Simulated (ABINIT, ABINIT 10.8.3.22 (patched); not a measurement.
## Excitons of CsBr (Fm-3m): kernels and approximations

Wanted: excitons and ε₂ of CsBr (Fm-3m), with cost.

Main program and level: ABINIT 10.8.3.22 (patched build); LDA and many-body steps on it, plane waves.

This is a report of a sequence of runs, with most program output left out.

## Step 1: The structure

Symmetry: Fm-3m, No. 225, cubic system. Conventional cell: a = 7.322 Å, b = 7.322 Å, c = 7.322 Å, α = 90.00°, β = 90.00°, γ = 90.00°. Nearest to Cs lie 6 Br at 3.66 Å. Br has 6 Cs at 3.66 Å nearest. Farther neighbours and most contacts between anions are not listed.

Structure file:

```cif
data_structure
_symmetry_space_group_name_H-M 'Fm-3m'
_symmetry_Int_Tables_number 225
_cell_length_a 7.3221
_cell_length_b 7.3221
_cell_length_c 7.3221
_cell_angle_alpha 90.000
_cell_angle_beta 90.000
_cell_angle_gamma 90.000
_cell_volume 392.56
loop_
_atom_site_label
_atom_site_type_symbol
_atom_site_symmetry_multiplicity
_atom_site_Wyckoff_symbol
_atom_site_fract_x
_atom_site_fract_y
_atom_site_fract_z
_atom_site_occupancy
Cs1 Cs 4 a 0.00000 0.00000 0.00000 1
Br1 Br 4 b 0.50000 0.00000 0.00000 1
```

The cell and positions are those that the Materials Project relaxed with its own functionals (PBE, PBE+U or r2SCAN), kept fixed. This is not the form that CsBr usually takes at ambient conditions. Spin-orbit coupling is left out unless a step names it.

## Step 2: Empty states on the mesh, 2×2×2 mesh, 60 bands

This step: ABINIT 10.8.3.22 (patched build); DFT, LDA, plane waves, norm-conserving pseudopotentials.

The sums over transitions need many empty states on a uniform mesh; this step solves for them.

File run.abi:

```
acell 3*1.0 Angstrom
rprim 
  -0.000000000000 3.661035059300 3.661035059300
  3.661035059300 -0.000000000000 3.661035059300
  3.661035059300 3.661035059300 -0.000000000000
ntypat 2
znucl 55 35
natom 2
typat 1 2
xred 
  0.000000000000 0.000000000000 0.000000000000
  0.500000000000 0.500000000000 0.500000000000
pp_dirpath "pseudos"
pseudos "Cs.upf, Br.upf"
ecut 18
ngkpt 2 2 2
nshiftk 1
shiftk 0 0 0
kptopt 1
chksymbreak 0
iscf -2
irdden 1
istwfk *1
nband 60
nbdbuf 4
tolwfr 1e-09
nstep 60
prtvol 0
indata_prefix "in"
outdata_prefix "out"
tmpdata_prefix "tmp"
```

On the command line:

```bash
$ abinit run.abi > log
```

The job ended after 14 s (1 MPI rank of Arm Neoverse V2, shared host; peak memory 0.06 GiB).

This step gave:

```
gap                                                           : 3.939 eV
k of the valence top                                          : 0, 0, 0
k of the conduction bottom                                    : 0, 0, 0
least direct gap                                              : 3.939 eV
k points computed                                             : 3
lowest point of the top converged band, above the valence top : 31.25 eV
```

On this mesh the gap is 3.939 eV.

The density comes from a self-consistent run that is not shown.

## Step 3: Screening, 2×2×2 mesh, 56 bands, screening to 98 eV

The RPA dielectric matrix is built and inverted for each q.

This step: RPA screening on LDA, plane waves, norm-conserving pseudopotentials.

run.abi: that of step 2 with these lines changed.

```diff
@@ -20,10 +20,11 @@
 chksymbreak 0
-iscf -2
-irdden 1
 istwfk *1
-nband 60
-nbdbuf 4
-tolwfr 1e-09
-nstep 60
-prtvol 0
+occopt 1
+irdwfk 1
+optdriver 3
+nband 56
+ecuteps 3.6
+inclvkb 2
+awtr 1
+symchi 1
 indata_prefix "in"
```

On the command line:

```bash
$ abinit run.abi > log
```

Elapsed: 4.1 s, on 1 MPI rank; peak memory 0.12 GiB.

This step gave:

```
ε∞ with local fields, on this mesh, along the program's q direction : 2.692
the same without local fields                                       : 3.225
plasma frequency                                                    : 14.99 eV
plane waves in the screening matrix                                 : 181
```

Local fields lower ε∞ by 17 %. On a Γ-centred mesh this coarse the value itself is usually too large, while a short band sum pulls it down.

## Step 4: Self-energy, 2×2×2 mesh, 56 bands, screening to 98 eV

The self-energy is evaluated for the states that the input lists, and the levels follow from it, in one-shot runs by the linearised quasiparticle equation.

This step: G0W0 on LDA, plane waves, norm-conserving pseudopotentials.

run.abi: that of step 3 with these lines changed.

```diff
@@ -23,8 +23,15 @@
 irdwfk 1
-optdriver 3
+optdriver 4
 nband 56
+gwcalctyp 0
+ecutsigx 18
+symsigma 1
+nkptgw 1
+kptgw 
+  0.0000000000 0.0000000000 0.0000000000
+bdgw 
+  6 12
 ecuteps 3.6
-inclvkb 2
-awtr 1
-symchi 1
+irdscr 1
+ppmodel 1
 indata_prefix "in"
```

On the command line:

```bash
$ abinit run.abi > log
```

Wall time 3.6 s (1 MPI rank); peak memory 0.13 GiB.

Numbers from this step:

| Item | Value |
| --- | --- |
| G0W0 gap on the points computed | 6.133 eV |
| starting gap on the mesh | 3.939 eV |
| k of the valence top | 0, 0, 0 |
| k of the conduction bottom | 0, 0, 0 |
| least direct G0W0 gap on the computed points | 6.133 eV |

The gap on the mesh goes from 3.94 eV to 6.13 eV, a correction of +2.19 eV.

The gap opens by 2.194 eV; the next steps shift the empty bands rigidly by 2.194 eV.

## Step 5: Excitons

Light makes an electron and a hole together. The Bethe-Salpeter equation adds their screened attraction and their exchange, in a window of bands around the gap.

This step: Bethe-Salpeter equation on LDA with a scissors shift, plane waves, norm-conserving pseudopotentials.

run.abi: that of step 4 with these lines changed.

```diff
@@ -23,15 +23,17 @@
 irdwfk 1
-optdriver 4
-nband 56
-gwcalctyp 0
-ecutsigx 18
-symsigma 1
-nkptgw 1
-kptgw 
-  0.0000000000 0.0000000000 0.0000000000
-bdgw 
-  6 12
+optdriver 99
+bs_calctype 1
+mbpt_sciss 2.194 eV
+bs_loband 6
+nband 14
+bs_exchange_term 1
+bs_coulomb_term 11
+bs_coupling 0
+bs_algorithm 1
+bs_freq_mesh 0 12 0.1 eV
+zcut 0.15 eV
 ecuteps 3.6
+ecutwfn 12
+inclvkb 2
 irdscr 1
-ppmodel 1
 indata_prefix "in"
```

On the command line:

```bash
$ abinit run.abi > log
```

Elapsed: 3.9 s, on 1 MPI rank; peak memory 0.07 GiB.

Numbers from this step:

```
direct gap of the transition levels                            : 6.133 eV
transitions in the window                                      : 144
first strong exciton (over a fiftieth of the strongest listed) : 4.718 eV
lowest state                                                   : 4.718 eV
binding of the lowest state below the direct gap               : 1.415 eV
Coulomb term of one mesh cell                                  : 1.647 eV
```

The binding is 0.86 times the screened Coulomb term of one mesh cell (1.65 eV), so it is not shown settled.

The lowest state lies at 4.718 eV, 1.415 eV under the direct gap.

Lines within 3 meV are set at the lowest of them, and the highest group, which the list may cut short, is left out. Lines of the exciton spectrum (strongest = 100):

| position (eV) | lines merged | oscillator strength, relative |
| --- | --- | --- |
| 4.718 | 1 | 53 |
| 4.722 | 2 | 100 |
| 5.632 | 1 | 0.0 |
| 5.645 | 2 | 5.0 |
| 5.698 | 1 | 23 |
| 5.741 | 2 | 36 |
| 5.752 | 1 | 0.0 |
| 5.762 | 1 | 0.0 |
| 5.816 | 1 | 0.0 |
| 7.073 | 3 | 0.0 |

The ε₂ has structure finer than the step of the table below, so its rows give means over 0.5 eV, whole bins alone (the curve runs from 0 to 11.9 eV). Peaks (eV: height): BSE 4.70: 5.92, 5.70: 2.59, 7.10: 6.28, 8.00: 3.65, 9.00: 3.17, 9.50: 3.41, 10.90: 5.12; no electron-hole interaction 6.10: 3.99, 7.10: 2.46, 8.60: 6.58, 9.10: 4.93, 10.30: 4.18, 10.80: 4.28; Kohn-Sham, no shift 3.90: 3.92, 4.90: 2.50, 6.40: 6.56, 6.90: 4.91, 8.10: 4.23, 8.60: 4.29, 9.90: 4.24.

Mean over the three Cartesian directions of q; broadening 0.15 eV; transition window only. Limits: finite bands, cutoff and mesh; no spin-orbit coupling; coarse k mesh; exciton not shown settled in the k mesh. ε₂ against photon energy; means over each step:

| photon energy (eV) | BSE | no electron-hole interaction | Kohn-Sham, no shift |
| --- | --- | --- | --- |
| 0.5 | 0.00512 | 0.00241 | 0.00699 |
| 1.0 | 0.0108 | 0.00496 | 0.0150 |
| 1.5 | 0.0176 | 0.00780 | 0.0254 |
| 2.0 | 0.0269 | 0.0111 | 0.0413 |
| 2.5 | 0.0410 | 0.0152 | 0.0709 |
| 3.0 | 0.0660 | 0.0207 | 0.150 |
| 3.5 | 0.122 | 0.0284 | 0.663 |
| 4.0 | 0.329 | 0.0405 | 2.54 |
| 4.5 | 2.61 | 0.0621 | 0.970 |
| 5.0 | 2.17 | 0.112 | 1.53 |
| 5.5 | 1.39 | 0.316 | 0.494 |
| 6.0 | 1.08 | 2.30 | 1.67 |
| 6.5 | 0.651 | 1.16 | 4.60 |
| 7.0 | 3.80 | 1.70 | 4.18 |
| 7.5 | 2.70 | 0.612 | 1.45 |
| 8.0 | 2.95 | 0.794 | 2.76 |
| 8.5 | 1.35 | 4.33 | 3.00 |
| 9.0 | 2.43 | 4.05 | 1.10 |
| 9.5 | 2.36 | 2.51 | 1.48 |
| 10.0 | 0.781 | 1.87 | 2.49 |
| 10.5 | 1.21 | 3.00 | 0.350 |
| 11.0 | 3.02 | 2.11 | 0.127 |
| 11.5 | 0.463 | 0.951 | 0.0719 |

## Step 6: Triplet (no exchange term)

run.abi: that of step 5 with these lines changed.

```diff
@@ -27,4 +27,4 @@
 bs_loband 6
-nband 14
-bs_exchange_term 1
+nband 12
+bs_exchange_term 0
 bs_coulomb_term 11
@@ -32,3 +32,3 @@
 bs_algorithm 1
-bs_freq_mesh 0 12 0.1 eV
+bs_freq_mesh 0 10 0.1 eV
 zcut 0.15 eV
```

On the command line:

```bash
$ abinit run.abi > log
```

The job ended after 2.9 s (1 MPI rank; peak memory 0.06 GiB).

The lowest triplet lies at 4.645 eV; without spin-orbit coupling triplets are dark, so no spectrum is read.

## Step 7: Beyond Tamm-Dancoff

run.abi: that of step 6 with these lines changed.

```diff
@@ -28,5 +28,5 @@
 nband 12
-bs_exchange_term 0
+bs_exchange_term 1
 bs_coulomb_term 11
-bs_coupling 0
+bs_coupling 1
 bs_algorithm 1
```

On the command line:

```bash
$ abinit run.abi > log
```

The job ended after 3.6 s (1 MPI rank; peak memory 0.07 GiB).

This step gave:

| Item | Value |
| --- | --- |
| direct gap of the transition levels | 6.133 eV |
| transitions in the window | 96 |
| lowest state | 4.72 eV |
| binding of the lowest state below the direct gap | 1.413 eV |
| Coulomb term of one mesh cell | 1.647 eV |

The binding is 0.86 times the screened Coulomb term of one mesh cell (1.65 eV), so it is not shown settled.

The lowest state lies at 4.720 eV, 1.413 eV under the direct gap.

The ε₂ has structure finer than the step of the table below, so its rows give means over 0.25 eV, whole bins alone (the curve runs from 0 to 10 eV). Peaks (eV: height): BSE 4.700: 5.63, 5.700: 2.64, 7.100: 5.42, 9.000: 3.79; no electron-hole interaction 6.100: 3.98, 7.100: 2.44, 8.600: 6.42, 9.100: 3.76; Kohn-Sham, no shift 3.900: 3.91, 4.900: 2.48, 6.400: 6.41, 6.900: 3.78, 8.100: 3.80.

Mean over the three Cartesian directions of q; broadening 0.15 eV; transition window only. Limits: finite bands, cutoff and mesh; no spin-orbit coupling; coarse k mesh; exciton not shown settled in the k mesh. Table of ε₂ by photon energy; means over each step:

| photon energy (eV) | BSE | no electron-hole interaction | Kohn-Sham, no shift |
| --- | --- | --- | --- |
| 0.25 | 0.00209 | 0.001 | 0.00300 |
| 0.50 | 0.00425 | 0.002 | 0.00610 |
| 0.75 | 0.00650 | 0.00300 | 0.00941 |
| 1.00 | 0.00898 | 0.00407 | 0.0131 |
| 1.25 | 0.0117 | 0.0052 | 0.0173 |
| 1.50 | 0.0148 | 0.00640 | 0.0224 |
| 1.75 | 0.0185 | 0.00775 | 0.0287 |
| 2.00 | 0.0229 | 0.00923 | 0.0369 |
| 2.25 | 0.0283 | 0.0109 | 0.0481 |
| 2.50 | 0.0353 | 0.0128 | 0.0644 |
| 2.75 | 0.0446 | 0.0150 | 0.0901 |
| 3.00 | 0.0576 | 0.0175 | 0.136 |
| 3.25 | 0.0768 | 0.0206 | 0.234 |
| 3.50 | 0.108 | 0.0244 | 0.532 |
| 3.75 | 0.163 | 0.0292 | 1.91 |
| 4.00 | 0.282 | 0.0354 | 3.10 |
| 4.25 | 0.619 | 0.0437 | 1.10 |
| 4.50 | 2.20 | 0.0554 | 0.776 |
| 4.75 | 4.45 | 0.0730 | 1.79 |
| 5.00 | 1.68 | 0.102 | 1.59 |
| 5.25 | 0.759 | 0.155 | 0.568 |
| 5.50 | 1.22 | 0.277 | 0.422 |
| 5.75 | 2.17 | 0.677 | 0.563 |
| 6.00 | 0.919 | 2.47 | 1.29 |
| 6.25 | 0.457 | 2.69 | 4.11 |
| 6.50 | 0.493 | 0.912 | 4.74 |
| 6.75 | 0.979 | 0.875 | 3.04 |
| 7.00 | 3.38 | 2.03 | 2.64 |
| 7.25 | 4.22 | 1.26 | 1.20 |
| 7.50 | 1.69 | 0.502 | 0.748 |
| 7.75 | 1.00 | 0.432 | 1.00 |
| 8.00 | 0.765 | 0.648 | 2.81 |
| 8.25 | 0.887 | 1.68 | 1.95 |
| 8.50 | 0.720 | 4.82 | 0.549 |
| 8.75 | 1.78 | 4.10 | 0.245 |
| 9.00 | 3.17 | 3.15 | 0.146 |
| 9.25 | 1.18 | 2.21 | 0.0995 |
| 9.50 | 0.390 | 1.08 | 0.0735 |
| 9.75 | 0.193 | 0.716 | 0.0571 |

## Step 8: RPA with local fields (no direct term)

run.abi: that of step 7 with these lines changed.

```diff
@@ -27,8 +27,8 @@
 bs_loband 6
-nband 12
+nband 14
 bs_exchange_term 1
-bs_coulomb_term 11
-bs_coupling 1
-bs_algorithm 1
-bs_freq_mesh 0 10 0.1 eV
+bs_coulomb_term 0
+bs_coupling 0
+bs_algorithm 2
+bs_freq_mesh 0 12 0.1 eV
 zcut 0.15 eV
@@ -38,2 +38,4 @@
 irdscr 1
+bs_haydock_niter 300
+bs_haydock_tol -0.02 0
 indata_prefix "in"
```

On the command line:

```bash
$ abinit run.abi > log
```

Elapsed: 2.6 s, on 1 MPI rank; peak memory 0.07 GiB.

This step gave:

- direct gap of the transition levels: 6.133 eV
- transitions in the window: 144

The ε₂ has structure finer than the step of the table below, so its rows give means over 0.25 eV, whole bins alone (the curve runs from 0 to 11.9 eV). Peaks (eV: height): BSE 6.200: 3.62, 7.100: 1.66, 8.700: 4.40, 9.300: 4.50, 10.400: 2.68, 10.900: 5.09; no electron-hole interaction 6.100: 3.99, 7.100: 2.46, 8.600: 6.58, 9.100: 4.93, 10.300: 4.18, 10.800: 4.28; Kohn-Sham, no shift 3.900: 3.92, 4.900: 2.50, 6.400: 6.56, 6.900: 4.91, 8.100: 4.23, 8.600: 4.29, 9.900: 4.24.

Mean over the three Cartesian directions of q; broadening 0.15 eV; transition window only. Limits: finite bands, cutoff and mesh; no spin-orbit coupling; coarse k mesh. Table of ε₂ by photon energy; means over each step:

| photon energy (eV) | BSE | no electron-hole interaction | Kohn-Sham, no shift |
| --- | --- | --- | --- |
| 0.25 | 0.001 | 0.0012 | 0.00342 |
| 0.50 | 0.00200 | 0.0024 | 0.00698 |
| 0.75 | 0.00306 | 0.00365 | 0.0107 |
| 1.00 | 0.00413 | 0.00497 | 0.0149 |
| 1.25 | 0.00527 | 0.00631 | 0.0196 |
| 1.50 | 0.00650 | 0.00780 | 0.0253 |
| 1.75 | 0.00780 | 0.00937 | 0.0321 |
| 2.00 | 0.00921 | 0.0111 | 0.0409 |
| 2.25 | 0.0108 | 0.0130 | 0.0528 |
| 2.50 | 0.0126 | 0.0152 | 0.0698 |
| 2.75 | 0.0147 | 0.0177 | 0.0963 |
| 3.00 | 0.0170 | 0.0206 | 0.143 |
| 3.25 | 0.0198 | 0.0241 | 0.243 |
| 3.50 | 0.0233 | 0.0283 | 0.541 |
| 3.75 | 0.0275 | 0.0335 | 1.92 |
| 4.00 | 0.0328 | 0.0402 | 3.12 |
| 4.25 | 0.0400 | 0.0490 | 1.12 |
| 4.50 | 0.0499 | 0.0614 | 0.793 |
| 4.75 | 0.0645 | 0.0796 | 1.82 |
| 5.00 | 0.0880 | 0.109 | 1.61 |
| 5.25 | 0.130 | 0.163 | 0.599 |
| 5.50 | 0.225 | 0.286 | 0.462 |
| 5.75 | 0.515 | 0.687 | 0.615 |
| 6.00 | 1.88 | 2.48 | 1.37 |
| 6.25 | 2.68 | 2.70 | 4.23 |
| 6.50 | 0.884 | 0.928 | 4.96 |
| 6.75 | 0.544 | 0.893 | 3.61 |
| 7.00 | 1.11 | 2.05 | 4.65 |
| 7.25 | 1.13 | 1.29 | 2.84 |
| 7.50 | 0.433 | 0.535 | 1.25 |
| 7.75 | 0.317 | 0.474 | 1.30 |
| 8.00 | 0.390 | 0.705 | 3.18 |
| 8.25 | 0.730 | 1.76 | 2.76 |
| 8.50 | 2.26 | 4.95 | 3.24 |
| 8.75 | 3.57 | 4.36 | 2.48 |
| 9.00 | 2.75 | 3.93 | 0.911 |
| 9.25 | 4.27 | 4.49 | 0.844 |
| 9.50 | 3.01 | 2.32 | 1.27 |
| 9.75 | 1.17 | 1.13 | 3.12 |
| 10.00 | 0.850 | 1.58 | 2.61 |
| 10.25 | 1.69 | 3.46 | 0.740 |
| 10.50 | 2.16 | 2.54 | 0.318 |
| 10.75 | 2.82 | 3.48 | 0.183 |
| 11.00 | 4.11 | 1.94 | 0.124 |
| 11.25 | 1.48 | 0.813 | 0.0912 |
| 11.50 | 0.901 | 0.919 | 0.0711 |
| 11.75 | 0.791 | 1.47 | 0.0574 |

## Step 9: Model screening

run.abi: that of step 8 with these lines changed.

```diff
@@ -29,3 +29,3 @@
 bs_exchange_term 1
-bs_coulomb_term 0
+bs_coulomb_term 21
 bs_coupling 0
@@ -37,3 +37,4 @@
 inclvkb 2
-irdscr 1
+mdf_epsinf 2.69
+irdden 1
 bs_haydock_niter 300
```

On the command line:

```bash
$ abinit run.abi > log
```

Elapsed: 4.6 s, on 1 MPI rank; peak memory 0.07 GiB.

This step gave:

| Property | Result |
| --- | --- |
| direct gap of the transition levels | 6.133 eV |
| transitions in the window | 144 |
| Coulomb term of one mesh cell | 1.647 eV |

## Step 10: Empty states on the mesh, 4×4×4 mesh, 22 bands

This step: DFT, LDA, plane waves, norm-conserving pseudopotentials.

File run.abi:

```
acell 3*1.0 Angstrom
rprim 
  -0.000000000000 3.661035059300 3.661035059300
  3.661035059300 -0.000000000000 3.661035059300
  3.661035059300 3.661035059300 -0.000000000000
ntypat 2
znucl 55 35
natom 2
typat 1 2
xred 
  0.000000000000 0.000000000000 0.000000000000
  0.500000000000 0.500000000000 0.500000000000
pp_dirpath "pseudos"
pseudos "Cs.upf, Br.upf"
ecut 18
ngkpt 4 4 4
nshiftk 1
shiftk 0.11 0.21 0.31
kptopt 3
chksymbreak 0
iscf -2
irdden 1
istwfk *1
nband 22
nbdbuf 4
tolwfr 1e-09
nstep 60
prtvol 0
indata_prefix "in"
outdata_prefix "out"
tmpdata_prefix "tmp"
```

On the command line:

```bash
$ abinit run.abi > log
```

The job ended after 78 s (1 MPI rank; peak memory 0.11 GiB).

Numbers from this step:

- gap: 4.043 eV
- k of the valence top: 0.0275, 0.0525, 0.0775
- k of the conduction bottom: 0.0275, 0.0525, 0.0775
- least direct gap: 4.043 eV
- k points computed: 64
- lowest point of the top converged band, above the valence top: 11.38 eV

On this mesh the gap is 4.043 eV.

## Step 11: Denser, shifted k mesh (4×4×4)

This step: Bethe-Salpeter equation on LDA with a scissors shift, plane waves, norm-conserving pseudopotentials.

run.abi: that of step 10 with these lines changed.

```diff
@@ -20,10 +20,23 @@
 chksymbreak 0
-iscf -2
+istwfk *1
+occopt 1
+irdwfk 1
+optdriver 99
+bs_calctype 1
+mbpt_sciss 2.194 eV
+bs_loband 6
+nband 14
+bs_exchange_term 1
+bs_coulomb_term 21
+bs_coupling 0
+bs_algorithm 2
+bs_freq_mesh 0 12 0.1 eV
+zcut 0.15 eV
+ecuteps 3
+ecutwfn 12
+inclvkb 2
+mdf_epsinf 2.69
 irdden 1
-istwfk *1
-nband 22
-nbdbuf 4
-tolwfr 1e-09
-nstep 60
-prtvol 0
+bs_haydock_niter 300
+bs_haydock_tol -0.02 0
 indata_prefix "in"
```

On the command line:

```bash
$ abinit run.abi > log
```

The job ended after 1.7 min (1 MPI rank; peak memory 0.33 GiB).

Numbers from this step:

```
direct gap of the transition levels : 6.236 eV
transitions in the window           : 1152
Coulomb term of one mesh cell       : 0.8233 eV
```

The ε₂ has structure finer than the step of the table below, so its rows give means over 0.5 eV, whole bins alone (the curve runs from 0 to 11.9 eV). Peaks (eV: height): BSE 5.40: 2.32, 6.10: 3.73, 7.60: 2.28, 8.50: 3.86, 9.40: 3.07; no electron-hole interaction 8.50: 3.35, 10.30: 3.48; Kohn-Sham, no shift 6.40: 3.36, 8.10: 3.49.

Mean over the three Cartesian directions of q; broadening 0.15 eV; transition window only. Limits: finite bands, cutoff and mesh; no spin-orbit coupling; exciton not shown settled in the k mesh. Table of ε₂ by photon energy; means over each step:

| photon energy (eV) | BSE | no electron-hole interaction | Kohn-Sham, no shift |
| --- | --- | --- | --- |
| 0.5 | 0.00322 | 0.00169 | 0.00422 |
| 1.0 | 0.00665 | 0.00345 | 0.00881 |
| 1.5 | 0.0106 | 0.00538 | 0.0143 |
| 2.0 | 0.0155 | 0.00753 | 0.0214 |
| 2.5 | 0.0219 | 0.0101 | 0.0319 |
| 3.0 | 0.0311 | 0.0132 | 0.0502 |
| 3.5 | 0.0457 | 0.0173 | 0.102 |
| 4.0 | 0.0729 | 0.0229 | 0.383 |
| 4.5 | 0.142 | 0.0312 | 0.446 |
| 5.0 | 0.581 | 0.0450 | 1.44 |
| 5.5 | 1.60 | 0.0755 | 2.00 |
| 6.0 | 2.79 | 0.261 | 2.34 |
| 6.5 | 2.36 | 0.386 | 3.11 |
| 7.0 | 1.84 | 1.03 | 2.33 |
| 7.5 | 2.13 | 1.88 | 2.66 |
| 8.0 | 1.64 | 2.05 | 3.14 |
| 8.5 | 3.16 | 3.05 | 2.92 |
| 9.0 | 2.78 | 2.60 | 2.28 |
| 9.5 | 2.39 | 2.38 | 1.09 |
| 10.0 | 1.48 | 3.03 | 0.321 |
| 10.5 | 1.03 | 3.05 | 0.113 |
| 11.0 | 0.530 | 2.64 | 0.0657 |
| 11.5 | 0.179 | 1.55 | 0.0447 |

## Step 12: Empty states on the mesh, 4×4×4 mesh, 22 bands

This step: DFT, LDA, plane waves, norm-conserving pseudopotentials.

run.abi: that of step 11 with these lines changed.

```diff
@@ -20,23 +20,10 @@
 chksymbreak 0
+iscf -2
+irdden 1
 istwfk *1
-occopt 1
-irdwfk 1
-optdriver 99
-bs_calctype 1
-mbpt_sciss 2.194 eV
-bs_loband 6
-nband 14
-bs_exchange_term 1
-bs_coulomb_term 21
-bs_coupling 0
-bs_algorithm 2
-bs_freq_mesh 0 12 0.1 eV
-zcut 0.15 eV
-ecuteps 3
-ecutwfn 12
-inclvkb 2
-mdf_epsinf 2.69
-irdden 1
-bs_haydock_niter 300
-bs_haydock_tol -0.02 0
+nband 22
+nbdbuf 4
+tolwfr 1e-09
+nstep 60
+prtvol 0
 indata_prefix "in"
```

On the command line:

```bash
$ abinit run.abi > log
```

Wall time 74 s (1 MPI rank); peak memory 0.11 GiB.

Numbers from this step:

```
gap                                                           : 4.043 eV
k of the valence top                                          : 0.0275, 0.0525, 0.0775
k of the conduction bottom                                    : 0.0275, 0.0525, 0.0775
least direct gap                                              : 4.043 eV
k points computed                                             : 64
lowest point of the top converged band, above the valence top : 11.38 eV
```

On this mesh the gap is 4.043 eV.

(Continued in part 2 of 2.)

[Paths, hosts, dates, memory and timing lines, banners, echoed tables and standing remarks are left out of the program output.]

[Logs are printed without paths, hosts, clocks, repeated set-up lines and the standing remarks that a program may print on its own settings, such as how far it seeks lower states.]

[Runs of the session that timed out or met a known fault of the program may be left out.]

[Hosts, paths, dates, database ids (printed as entryN), source tags and the programs' standing remarks are cut or masked in the printed files.]

[G0W0 gaps are taken among the corrected bands and points alone; a level outside them can change the order at an edge.]

[Where the unnamed code stands beside ABINIT at settings called matched, ABINIT's density can come from a denser mesh and the files from another edition; pairs whose starting gaps differed by over 0.03 eV were left out, so agreement reads better than it is.]
